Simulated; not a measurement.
Records of electronic-structure calculations.

### CuPd (Skaergaardite, Pm-3m): phonons and vibrational spectra

It takes space group Pm-3m (No. 221, cubic). Conventional cell: a = 2.961 Å, b = 2.961 Å, c = 2.961 Å, α = 90.00°, β = 90.00°, γ = 90.00°. Nearest to Cu lie 8 Pd at 2.56 Å. Nearest to Pd lie 8 Cu at 2.56 Å. Farther neighbours are not listed.

```xyz
2
Lattice="2.9610 0.0000 0.0000 0.0000 2.9610 0.0000 0.0000 0.0000 2.9610" Properties=species:S:1:pos:R:3 pbc="T T T"
Cu    0.0000    0.0000    0.0000
Pd    1.4805    1.4805    1.4805
```

```
method                                                  : DFT PBEsol, scalar-relativistic, plane waves, PAW; PAW set soft_1
program                                                 : unnamed code
settings of one run                                     : cutoff 420 eV, 16×16×16 k-mesh, 4×4×4 q-mesh, Methfessel-Paxton occupations, smearing width 0.2 eV, PAW set soft 1
cost                                                    : 2 runs, 11 min in all on 4 threads of Arm Neoverse V1, shared host (the runs of this entry)
notes                                                   : The database entry behind the starting cell differs from later determinations by our own check (about 0.35 % long). The program’s warnings: eigensolver not converged. With no gap, or one that is small against the smearing, the frequencies hang on the k mesh and the smearing, most of all near Kohn anomalies. The phonon runs are without spin polarisation, although the cell has an odd electron count. The PAW files were made for PBE and serve the other functionals too. A phonon run warned that its eigensolver left some bands unconverged in a pass. These are harmonic frequencies at zero temperature: anharmonic shifts, linewidths and thermal expansion are left out.
space group (within 0.01 Å)                             : Pm-3m
volume per atom                                         : 13.0 Å³
electronic character                                    : no gap on this mesh
highest optical mode at the zone centre (no LO-TO term) : 224 cm⁻¹
lowest optical zone-centre mode                         : 224 cm⁻¹
lowest mode on the q mesh (acoustic modes at Γ apart)   : 37.5 cm⁻¹
highest frequency on the path or at a solved wavevector : 246 cm⁻¹
zero-point energy per atom                              : 29.8 meV
heat capacity at 300 K                                  : 23.6 J/(mol atoms K)
vibrational entropy at 300 K                            : 34.4 J/(mol atoms K)
Debye temperature (second moment)                       : 317 K
imaginary modes on the 4×4×4 q mesh                     : none
```

The structure is a minimum as far as tested: no mode is imaginary at the 10 irreducible wavevectors of the 4×4×4 mesh, and the softest away from the acoustic zeros lies at 38 cm⁻¹. The optical modes at Γ form one degenerate level at 224 cm⁻¹.

[Logs are printed without paths, hosts, clocks, repeated set-up lines and the standing remarks that a program may print on its own settings, such as how far it seeks lower states.]

[Hosts, paths, dates, database ids (printed as entryN), source tags and the programs' standing remarks are cut or masked in the printed files.]
